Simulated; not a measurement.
# H_i (bond centre, by F) in ScF3 (Pm-3m), charge +1

One charge state (+1) of a hydrogen interstitial in ScF3 (Pm-3m), run in a cell of 48 host atoms with 1 H put in.

Program: an electronic-structure code. Level of theory: plane-wave PAW DFT, r2SCAN; relaxation and single points of a defect supercell at fixed charge in a uniform background. Results are calculated unless marked as measured.

### Step 1. Set-up

The cell holds 49 atoms: 12 Sc, 36 F and 1 H. Cell: a = 9.012 Å, b = 9.012 Å, c = 11.400 Å, α = 71.6°, β = 71.6°, γ = 66.4°. It derives from ScF3 (space group Pm-3m). Nearest the centre at fractional (0.500, 0.250, 0.500): H49 at 0.00 Å, F14 at 1.01 Å, Sc28 at 1.01 Å, F43 at 2.25 Å, F34 at 2.25 Å, F46 at 2.26 Å, F36 at 2.26 Å, Sc5 at 3.02 Å. The cell carries charge +1.

Coordinates:

```xyz
49
Lattice="-2.8499 4.9362 6.9809 5.6998 0.0000 6.9809 5.6998 9.8723 0.0000" Properties=species:S:1:pos:R:3 pbc="T T T"
Sc    0.0000    0.0000    0.0000
Sc    2.8499    1.6454    2.3270
Sc    5.6998    3.2908    4.6539
Sc    0.0000    3.2908    4.6539
Sc    2.8499    4.9362    6.9809
Sc    5.6998    6.5816    9.3078
F     1.4248    0.8230    1.1635
F     4.2747    2.4683    3.4904
F     7.1246    4.1137    5.8174
F     1.4248    4.1137    5.8174
F     4.2747    5.7591    8.1444
F     4.2747    2.4683   10.4713
F     0.0003    4.9362    3.4904
F     2.8502    6.5816    5.8174
F     2.8502    3.2908    8.1444
F     0.0003    8.2269    8.1444
F     0.0003    4.9362   10.4713
F     2.8502    6.5816   12.7983
F     1.4248    2.4678    3.4904
F     4.2747    4.1132    5.8174
F     7.1246    5.7586    8.1444
F    -1.4251    4.1132    5.8174
F     1.4248    5.7586    8.1444
F     4.2747    7.4040   10.4713
Sc    2.8499    4.9362    0.0000
Sc    5.6998    6.5816    2.3270
Sc    8.5497    8.2269    4.6539
Sc    2.8499    8.2269    4.6539
Sc    5.6998    9.8723    6.9809
Sc    8.5497   11.5177    9.3078
F     4.2747    5.7591    1.1635
F     7.1246    7.4045    3.4904
F     9.9745    9.0499    5.8174
F     4.2747    9.0499    5.8174
F     7.1246   10.6953    8.1444
F     7.1246    7.4045   10.4713
F     2.8502    9.8723    3.4904
F     5.7001   11.5177    5.8174
F     5.7001    8.2269    8.1444
F     2.8502   13.1631    8.1444
F     2.8502    9.8723   10.4713
F     5.7001   11.5177   12.7983
F     4.2747    7.4040    3.4904
F     7.1246    9.0494    5.8174
F     9.9745   10.6948    8.1444
F     1.4248    9.0494    5.8174
F     4.2747   10.6948    8.1444
F     7.1246   12.3402   10.4713
H     2.8554    7.4042    5.2357
```

Screening for the image-charge correction: ε∞ = 2.25, ε0 = 8.33, from a response run on this crystal (DFPT, PBEsol) at that run's own cell.

The cell's shortest repeat is 9.0 Å.

### Step 2. Geometry, r2SCAN

Each atom starts 0.05 Å or so off its site in a random direction. Forces are taken at the zone centre alone. The cell holds 1 electron fewer than the neutral one, with a uniform background that keeps it neutral on the whole.

The input, qp1.relax_smeared/input.yaml:

```yaml
crystal:
  lattice:
    - [-2.84989636, 4.93616535, 6.98087791]
    - [5.69979273, 5.0e-08, 6.98087795]
    - [2.84989636, 4.9361653, -4.0e-08]
  atoms:
    - { symbol: Sc, position: [0.0, 0.0, 0.0] }
    - { symbol: Sc, position: [0.0, 0.33333333, 0.33333333] }
    - { symbol: Sc, position: [0.0, 0.66666667, 0.66666667] }
    - { symbol: Sc, position: [0.5, 0.16666667, 0.16666667] }
    - { symbol: Sc, position: [0.5, 0.5, 0.5] }
    - { symbol: Sc, position: [0.5, 0.83333333, 0.83333333] }
    - { symbol: F, position: [2.62e-05, 0.16664047, 0.16669286] }
    - { symbol: F, position: [2.62e-05, 0.4999738, 0.5000262] }
    - { symbol: F, position: [2.62e-05, 0.83330714, 0.83335953] }
    - { symbol: F, position: [0.5000262, 0.33330714, 0.33335953] }
    - { symbol: F, position: [0.5000262, 0.66664047, 0.66669286] }
    - { symbol: F, position: [0.5000262, 0.9999738, 2.62e-05] }
    - { symbol: F, position: [0.4999738, 2.62e-05, 0.5000262] }
    - { symbol: F, position: [0.4999738, 0.33335953, 0.83335953] }
    - { symbol: F, position: [0.4999738, 0.66669286, 0.16669286] }
    - { symbol: F, position: [0.9999738, 0.16669286, 0.66669286] }
    - { symbol: F, position: [0.9999738, 0.5000262, 2.62e-05] }
    - { symbol: F, position: [0.9999738, 0.83335953, 0.33335953] }
    - { symbol: F, position: [0.25, 0.25, 0.24994761] }
    - { symbol: F, position: [0.25, 0.58333333, 0.58328094] }
    - { symbol: F, position: [0.25, 0.91666667, 0.91661427] }
    - { symbol: F, position: [0.75, 0.08333333, 0.08328094] }
    - { symbol: F, position: [0.75, 0.41666667, 0.41661427] }
    - { symbol: F, position: [0.75, 0.75, 0.74994761] }
  supercell: [1, 1, 2]
  defects:
    - { interstitial: { symbol: H, position: [0.499517, 0.250483, 0.500241] } }
total_charge: 1
basis:
  ecutwfc: 500
  xc_grid: 2
hamiltonian:
  xc: r2scan
kpoints:
  mp_grid: { grid: [1, 1, 1] }
scf:
  occupations: { method: fermi_dirac, width: 0.01 }
  max_iter: 100
output:
  forces: true
  charged_corrections: { epsilon: 2.25, static_epsilon: 8.33 }
relax:
  f_tol: 0.01
  max_steps: 80
  random_displacement: { amplitude: 0.05, seed: 7 }
checkpoint:
  write: "../qp1.relax_smeared.run"
  compress: false
  write_wavefunctions: true
  write_every: 100000
```

Command:

```
$ dft run input.yaml --threads 4 --pin off --max-ram 7536MiB --backend cpu --events-out ev --progress --plain --runs-dir out
```

Numbers of over 12 decimals in the logs are rounded to 6 here.

What it wrote:

```text
[... repeated set-up lines and file paths are left out, and long positions are rounded to six places ...]
Engine: dft, x86_64-unknown-linux-gnu
Pseudopotentials: kind: paw
Pseudopotential: Sc, paw, valence charge 11, recommended cutoff 500 eV (meta_gga), Sc.paw
Pseudopotential: F, paw, valence charge 7, recommended cutoff 500 eV (meta_gga), F.paw
Pseudopotential: H, paw, valence charge 1, recommended cutoff 500 eV (meta_gga), H.paw
Functional definition: r2SCAN
  parameter k0 = 0.174
  parameter k1 = 0.065
  parameter a1 = 4.9479
  exchange = r2scan_x(k0 = k0, k1 = k1, a1 = a1)
  correlation = r2scan_c
Crystal: 49 atoms, lattice volume = 785.631 Å³
Basis set: ecut = 500 eV, 19889 PW (Γ), exchange–correlation on 144×144×180 points (8 copies of the dense FFT grid, shifted against one another)
Bands: 241, of which v1, the nominal top of the filled ones, is band 192 counted from 1 (191 counted from 0)
Symmetry: 1 space group operations
k-points: 1
Non-local potential: Sc, projectors of the file, l = 0: 3, l = 1: 2, l = 2: 3, l = 3: 1
Non-local potential: F, projectors of the file, l = 0: 2, l = 1: 2, l = 2: 1
Non-local potential: H, projectors of the file, l = 0: 2, l = 1: 1
PAW form: soft (Blöchl's): semilocal exchange-correlation on the pseudo side does not see the compensation charge
PAW frozen core: Sc, regenerated for the run's functional (the file was generated under x = pbe(κ = 0.804, μ = 0.219515), c = pbe(β = 0.066725))
PAW frozen core: F, regenerated for the run's functional (the file was generated under x = pbe(κ = 0.804, μ = 0.219515), c = pbe(β = 0.066725))
PAW one-centre angular grid: Sc, 590 points (default); XC on 160 Gauss nodes
PAW one-centre angular grid: F, 302 points (default); XC on 160 Gauss nodes
PAW one-centre angular grid: H, 302 points (default); XC on 160 Gauss nodes
Initial density: superposition of atomic densities (neutral atoms scaled as one to the charged cell's electrons: chi_scale 0, normalization atom), corrected by the library's trained network
Initial wavefunctions: pseudopotential atomic-orbital guess
Functional: x = r2scan, c = r2scan; τ floored in thin density (d = 2e-4 eV/Å³)
SCF iter   1: F=—  HF=-54943.145895 eV  |F-HF|=—  |Δ(HF+E_count)|=         —  Δρ=2.44e-2  dr2=5.92e0  dr2_τ=1.65e0  ethr=1.77e-3  ⟨swp⟩=5.0  Hψ=873  notcnv=0  defer=11
preconditioner: auto → Resta (q_TF=auto, 2.421 Å⁻¹)  ε∞=2.8  [insulator: Δε(μ)=6.116 eV  Ē_g=18.524 eV  σ=0.010 eV  W_gap=1.00  n_scr=198 (ndim 8)  ℏωp=25.1 eV  f_vac=0.297  D(μ)=0.00/eV (n_scr^D=0)  ε∞_Penn≈2.8]
SCF iter   2: F=—  HF=-54942.308681 eV  |F-HF|=—  |Δ(HF+E_count)|=   8.37e-1  Δρ=9.69e-3  dr2=6.51e-1  dr2_τ=8.45e-2  ethr=1.54e-3  ⟨swp⟩=3.0  Hψ=478  notcnv=0  defer=45
SCF iter   3: F=—  HF=-54942.167302 eV  |F-HF|=—  |Δ(HF+E_count)|=   1.41e-1  Δρ=3.93e-3  dr2=1.54e-1  dr2_τ=8.24e-3  ethr=1.69e-4  ⟨swp⟩=3.0  Hψ=478  notcnv=0  defer=45
SCF iter   4: F=—  HF=-54942.128720 eV  |F-HF|=—  |Δ(HF+E_count)|=   3.86e-2  Δρ=1.28e-3  dr2=1.79e-2  dr2_τ=1.39e-3  ethr=4.02e-5  ⟨swp⟩=3.0  Hψ=396  notcnv=0  defer=45
SCF iter   5: F=—  HF=-54942.126843 eV  |F-HF|=—  |Δ(HF+E_count)|=   1.88e-3  Δρ=9.44e-4  dr2=5.88e-3  dr2_τ=4.74e-4  ethr=4.65e-6  ⟨swp⟩=3.0  Hψ=478  notcnv=0  defer=45
SCF iter   6: F=—  HF=-54942.125998 eV  |F-HF|=—  |Δ(HF+E_count)|=   8.45e-4  Δρ=2.97e-4  dr2=6.73e-4  dr2_τ=6.66e-5  ethr=1.53e-6  ⟨swp⟩=2.0  Hψ=380  notcnv=0  defer=45
SCF iter   7: F=—  HF=-54942.125973 eV  |F-HF|=—  |Δ(HF+E_count)|=   2.52e-5  Δρ=7.57e-5  dr2=5.98e-5  dr2_τ=3.61e-6  ethr=1.75e-7  ⟨swp⟩=2.0  Hψ=338  notcnv=0  defer=45
SCF iter   8: F=—  HF=-54942.126017 eV  |F-HF|=—  |Δ(HF+E_count)|=   4.49e-5  Δρ=5.18e-5  dr2=1.41e-5  dr2_τ=1.27e-6  ethr=1.56e-8  ⟨swp⟩=3.0  Hψ=388  notcnv=0  defer=45
SCF iter   9: F=-54942.126020 eV  HF=-54942.126019 eV  |F-HF|=1.11e-6  |Δ(HF+E_count)|=   1.91e-6  Δρ=1.29e-5  dr2=1.04e-6  dr2_τ=1.14e-7  ethr=6.51e-10  ⟨swp⟩=3.0  Hψ=881  notcnv=0
SCF 1 converged in 9 iterations: F = -54942.126020 eV  dr2 = 1.04e-6
  greatest PAW one-centre occupation: 1.009 electrons in one spin orbital (limit 2), on the Sc atom at site 27 (counted from 0), in its partial waves of l = 1
relax step   1: F+E_penalty+E_count = -54942.12602042 eV  Δ(F+E_penalty+E_count) = +0.000e0 eV  max|allowed force component| = 3.214e1 eV/Å  Δτ_max = 0.0000 Å  (9 SCF iters, dr2 threshold 2.50e-6 eV, accepted)
[... the SCF cycles and remarks between the steps are left out from here to the last step ...]
relax step   2: F+E_penalty+E_count = -54949.26987140 eV  Δ(F+E_penalty+E_count) = -7.144e0 eV  max|allowed force component| = 1.426e1 eV/Å  Δτ_max = 0.1366 Å  (6 SCF iters, dr2 threshold 1.00e-4 eV, accepted)
relax step   3: F+E_penalty+E_count = -54952.56608766 eV  Δ(F+E_penalty+E_count) = -3.296e0 eV  max|allowed force component| = 4.693e0 eV/Å  Δτ_max = 0.1786 Å  (6 SCF iters, dr2 threshold 1.00e-4 eV, accepted)
relax step   4: F+E_penalty+E_count = -54953.81357753 eV  Δ(F+E_penalty+E_count) = -1.247e0 eV  max|allowed force component| = 1.137e0 eV/Å  Δτ_max = 0.1885 Å  (6 SCF iters, dr2 threshold 1.00e-4 eV, accepted)
relax step   5: F+E_penalty+E_count = -54954.10698927 eV  Δ(F+E_penalty+E_count) = -2.934e-1 eV  max|allowed force component| = 1.241e0 eV/Å  Δτ_max = 0.2000 Å  (6 SCF iters, dr2 threshold 8.08e-5 eV, accepted)
relax step   6: F+E_penalty+E_count = -54954.49217341 eV  Δ(F+E_penalty+E_count) = -3.852e-1 eV  max|allowed force component| = 1.585e0 eV/Å  Δτ_max = 0.1947 Å  (6 SCF iters, dr2 threshold 9.63e-5 eV, accepted)
relax step   7: F+E_penalty+E_count = -54954.99233486 eV  Δ(F+E_penalty+E_count) = -5.002e-1 eV  max|allowed force component| = 1.784e0 eV/Å  Δτ_max = 0.1946 Å  (6 SCF iters, dr2 threshold 1.00e-4 eV, accepted)
relax step   8: F+E_penalty+E_count = -54955.51481679 eV  Δ(F+E_penalty+E_count) = -5.225e-1 eV  max|allowed force component| = 1.466e0 eV/Å  Δτ_max = 0.1946 Å  (6 SCF iters, dr2 threshold 1.00e-4 eV, accepted)
relax step   9: F+E_penalty+E_count = -54956.05794855 eV  Δ(F+E_penalty+E_count) = -5.431e-1 eV  max|allowed force component| = 1.837e0 eV/Å  Δτ_max = 0.1945 Å  (6 SCF iters, dr2 threshold 1.00e-4 eV, accepted)
relax step  10: F+E_penalty+E_count = -54956.35897553 eV  Δ(F+E_penalty+E_count) = -3.010e-1 eV  max|allowed force component| = 1.105e0 eV/Å  Δτ_max = 0.1950 Å  (6 SCF iters, dr2 threshold 1.00e-4 eV, accepted)
relax step  11: F+E_penalty+E_count = -54956.52982118 eV  Δ(F+E_penalty+E_count) = -1.708e-1 eV  max|allowed force component| = 4.495e-1 eV/Å  Δτ_max = 0.2000 Å  (6 SCF iters, dr2 threshold 1.00e-4 eV, accepted)
relax step  12: F+E_penalty+E_count = -54956.62787811 eV  Δ(F+E_penalty+E_count) = -9.806e-2 eV  max|allowed force component| = 1.710e-1 eV/Å  Δτ_max = 0.2000 Å  (6 SCF iters, dr2 threshold 3.34e-5 eV, accepted)
relax step  13: F+E_penalty+E_count = -54956.66395695 eV  Δ(F+E_penalty+E_count) = -3.608e-2 eV  max|allowed force component| = 3.239e-1 eV/Å  Δτ_max = 0.2000 Å  (7 SCF iters, dr2 threshold 4.23e-6 eV, accepted)
relax step  14: F+E_penalty+E_count = -54956.67493696 eV  Δ(F+E_penalty+E_count) = -1.098e-2 eV  max|allowed force component| = 3.475e-1 eV/Å  Δτ_max = 0.0565 Å  (6 SCF iters, dr2 threshold 1.52e-5 eV, accepted)
relax step  15: F+E_penalty+E_count = -54956.70196989 eV  Δ(F+E_penalty+E_count) = -2.703e-2 eV  max|allowed force component| = 7.518e-2 eV/Å  Δτ_max = 0.0772 Å  (5 SCF iters, dr2 threshold 1.00e-4 eV, accepted)
relax step  16: F+E_penalty+E_count = -54956.69766700 eV  Δ(F+E_penalty+E_count) = +4.303e-3 eV  max|allowed force component| = 2.154e-1 eV/Å  Δτ_max = 0.0449 Å  (8 SCF iters, dr2 threshold 3.53e-7 eV, rejected (line search))
relax step  17: F+E_penalty+E_count = -54956.70406799 eV  Δ(F+E_penalty+E_count) = -2.098e-3 eV  max|allowed force component| = 3.765e-2 eV/Å  Δτ_max = 0.0225 Å  (8 SCF iters, accepted)
relax step  18: F+E_penalty+E_count = -54956.70427744 eV  Δ(F+E_penalty+E_count) = -2.095e-4 eV  max|allowed force component| = 2.958e-2 eV/Å  Δτ_max = 0.0155 Å  (7 SCF iters, accepted)
relax step  19: F+E_penalty+E_count = -54956.70437146 eV  Δ(F+E_penalty+E_count) = -9.402e-5 eV  max|allowed force component| = 5.700e-3 eV/Å  Δτ_max = 0.0033 Å  (5 SCF iters, dr2 threshold 2.19e-7 eV, accepted)
iter 1 solved again at ethr=3.25e-11 eV; its pass at ethr=3.10e-3 eV (dr2=1.25e-7 eV) is discarded
SCF iter   1: F=—  HF=-54956.704371 eV  |F-HF|=—  |Δ(HF+E_count)|=         —  Δρ=4.36e-6  dr2=1.25e-7  dr2_τ=1.06e-8  ethr=3.25e-11  ⟨swp⟩=1.0  Hψ=664  notcnv=0  defer=42
SCF iter   2: F=-54956.704371 eV  HF=-54956.704371 eV  |F-HF|=1.83e-8  |Δ(HF+E_count)|=   2.71e-8  Δρ=2.29e-6  dr2=4.80e-8  dr2_τ=3.10e-9  ethr=2.60e-11  ⟨swp⟩=3.0  Hψ=714  notcnv=0
SCF 20 converged in 2 iterations: F = -54956.704371 eV  dr2 = 4.80e-8
relax step  20: F+E_penalty+E_count = -54956.70437148 eV  Δ(F+E_penalty+E_count) = -2.381e-8 eV  max|allowed force component| = 5.694e-3 eV/Å  Δτ_max = 0.0000 Å  (2 SCF iters, accepted)
NSCF: frozen V_eff on 1 k-points
the band table was solved once a step of the walk had ended and its energy, with any forces and stress, was formed, with the checks that follow a solve (894 applications of the Hamiltonian). They found nothing against the state; [...]
iter 1 solved again at ethr=1.25e-11 eV; its pass at ethr=3.10e-3 eV (dr2=4.80e-8 eV) is discarded
SCF iter   1: F=—  HF=-54956.704371 eV  |F-HF|=—  |Δ(HF+E_count)|=         —  Δρ=2.29e-6  dr2=4.80e-8  dr2_τ=3.10e-9  ethr=1.25e-11  ⟨swp⟩=1.0  Hψ=664  notcnv=0
SCF iter   2: F=-54956.704371 eV  HF=-54956.704371 eV  |F-HF|=8.80e-9  |Δ(HF+E_count)|=   1.36e-8  Δρ=1.36e-6  dr2=2.26e-8  dr2_τ=9.97e-10  ethr=1.25e-11  ⟨swp⟩=3.0  Hψ=514  notcnv=0
SCF 21 converged in 2 iterations: F = -54956.704371 eV  dr2 = 2.26e-8
NSCF: frozen V_eff on 1 k-points
the band table was solved once a step of the walk had ended and its energy, with any forces and stress, was formed, with the checks that follow a solve (721 applications of the Hamiltonian). They found nothing against the state; [...]
SCF converged after 2 iterations
Free energy (F): -54956.704371 eV
Harris-Foulkes:  -54956.704371 eV  (|F-HF|=8.80e-9)
Internal energy: -54956.704371 eV  (E = F + TS)
E sigma→0 (E₀):  -54956.704371 eV
Fermi energy:    2.578757 eV
--- Per-component energies (eV) ---
  E_band       = -5116.623128
  E_kinetic    = 10640.945868
  E_local      = -40542.099482  (includes V_loc(G=0)·N_el)
  E_nonlocal   = 3523.408572
  E_hartree    = 15334.877050
  E_xc         = -4077.590905
  E_vxc        = -5921.957962  (∫ρ·V_xc dr)
  E_paw        = -18853.407533  (= ΣΔE_a)
  E_vpaw       = -3914.511191  (= ΣTr[D̂ρ^β])
  E_aug_tail   = 0.037336  (compensation charges beyond the density's cutoff)
  E_vtau       = 427.799896  (kinetic-family band-sum trace: ∫τ·v_τ [+ j·A + Jᵃ·Aᵃ] dr)
  E_ewald      = -20978.883281
  E_core_change = -3.991997  (= ΣΔE_core)
  E_smearing   = -0.000000  (= −TS)
  E_closure    = -0.000000  (closes the sum)
  E_deformation_potential = 10.512117  (in the stress; not in F)
  Σ components = -54956.704371   (vs F -54956.704371, Δ=0.00e0)
--- Forces (eV/Å), atoms counted from 1 ---
  atom   1  Sc     0.00021119     0.00184065     0.00026713
  atom   2  Sc     0.00218959     0.00096755     0.00003155
  [... 2 atoms left out ...]
  atom   5  Sc     0.00095394     0.00569672    -0.00309231
  [... 5 atoms left out ...]
  atom  11  F      0.00119697    -0.00076228     0.00080453
  [... 2 atoms left out ...]
  atom  14  F     -0.00091541     0.00042493     0.00072053
  [... 13 atoms left out ...]
  atom  28  Sc    -0.00302131    -0.00264086     0.00377700
  [... 5 atoms left out ...]
  atom  34  F      0.00456477     0.00238427     0.00319604
  [... 1 atom left out ...]
  atom  36  F     -0.00295990    -0.00130978    -0.00215215
  atom  37  F     -0.00005764     0.00239818    -0.00160484
  [... 5 atoms left out ...]
  atom  43  F      0.00256914    -0.00109934    -0.00140339
  [... 2 atoms left out ...]
  atom  46  F     -0.00199100     0.00355192     0.00046872
  [... 2 atoms left out ...]
  atom  49  H      0.00206218    -0.00070570    -0.00138650
  max |Σ_I F_I| component: 9.03e-4 eV/Å
--- Charged-cell corrections in eV (Makov–Payne, q = +1.000 e, ε = 8.330) ---
  F (periodic)     = -54956.704371  (uncorrected; the corrections below are reported, never added to it)
  E_corr1          = +0.264262  (monopole, q²α_M/2εL)
  F Makov-Payne    = -54956.440110  (F + E_corr1; no measured alignment; for a localised charge, not one spread in a band: unchecked)
  no potential alignment in this run, which stands beside a crystal: run the host's input off dft write-host-input, and read the two finished runs by dft place-levels (neither reads a slab, a wire or a sheet, whose cell leaves a vacuum)
--- Band table (eV) ---
  k-point 0: bands = ["-49.0689", "-48.7458", "-48.6561", "-48.5483", [... 233 left out ...] "8.6248", "8.8251", "8.8737", "8.9950"]
--- Relaxed structure (20 steps of the walk, 19 accepted, 0 SCFs on fresh bases) ---
  F+E_penalty+E_count = -54956.70437148 eV   max|allowed force component| = 5.694e-3 eV/Å
  atoms:
    - { symbol: Sc, position: [-0.004865, 0.001636, 0.000391] }
    - { symbol: Sc, position: [0.000914, 0.335947, 0.163140] }
    [... 2 atoms left out ...]
    - { symbol: Sc, position: [0.501077, 0.499588, 0.250298] }
    [... 5 atoms left out ...]
    - { symbol: F, position: [0.502799, 0.660730, 0.338711] }
    [... 2 atoms left out ...]
    - { symbol: F, position: [0.539519, 0.312883, 0.417443] }
    [... 13 atoms left out ...]
    - { symbol: Sc, position: [0.464699, 0.167846, 0.599178] }
    [... 5 atoms left out ...]
    - { symbol: F, position: [0.483259, 0.334758, 0.667996] }
    [... 1 atom left out ...]
    - { symbol: F, position: [0.500041, 1.002202, 0.503017] }
    - { symbol: F, position: [0.508064, -0.004320, 0.750158] }
    [... 5 atoms left out ...]
    - { symbol: F, position: [0.228869, 0.257641, 0.619547] }
    [... 2 atoms left out ...]
    - { symbol: F, position: [0.743925, 0.114237, 0.513210] }
    [... 2 atoms left out ...]
    - { symbol: H, position: [0.693829, 0.207149, 0.445210] }
```

It took 2.3 min on 4 threads of Intel Xeon Platinum 8259CL at 2.50GHz (Skylake/Cascade Lake), shared host; peak memory 1.4 GiB.

Step by step:

```csv
step,energy less that of the first step (eV),largest force component (eV/Å)
1,0.0000,32.1407
2,-7.1439,14.2636
3,-10.4401,4.6930
4,-11.6876,1.1369
5,-11.9810,1.2413
6,-12.3662,1.5855
7,-12.8663,1.7842
8,-13.3888,1.4656
9,-13.9319,1.8375
10,-14.2330,1.1054
11,-14.4038,0.4495
12,-14.5019,0.1710
13,-14.5379,0.3239
14,-14.5489,0.3475
15,-14.5759,0.0752
16,-14.5716,0.2154
17,-14.5780,0.0376
18,-14.5783,0.0296
19,-14.5784,0.0057
20,-14.5784,0.0057
```

Relaxation step 16 was tried and not accepted.

The atoms that moved most (Å, from the sites as typed, ahead of the random displacement, the mean shift of all atoms taken out):

```csv
atom,dx,dy,dz,length
H49,-1.118,0.423,1.057,1.596
F46,0.027,-0.304,0.176,0.352
F14,-0.229,0.209,0.136,0.339
Sc28,0.194,-0.011,-0.235,0.305
F20,-0.008,0.255,-0.115,0.280
F42,0.171,-0.158,-0.113,0.259
F44,0.039,-0.204,0.006,0.207
Sc26,0.137,-0.083,-0.118,0.199
```

The largest force component ends at 0.0057 eV/Å, within the tolerance of 0.01 eV/Å. The energy fell by 14.58 eV, counted from the randomly displaced start.

Neighbours of H49 at the end:

```csv
atom,distance (Å)
F46,1.007
F14,1.403
Sc28,2.317
F16,2.539
F23,2.814
F36,2.825
Sc25,2.901
F34,2.903
```

Among the atoms that came to bonding distance: F46–H49 1.01 Å (from 2.26).

(Part 1 of 2 ends here.)

[Logs are printed without paths, hosts, clocks, repeated set-up lines and the standing remarks that a program may print on its own settings, such as how far it seeks lower states.]

[Hosts, paths, dates, database ids (printed as entryN), source tags and the programs' standing remarks are cut or masked in the printed files.]

[A defect's name tells the site on which it was built; relaxed atoms can leave that site.]

[For some hosts the program warned that the k-mesh of the response run may be too coarse for force constants and the static dielectric constant; such warnings are not shown here.]
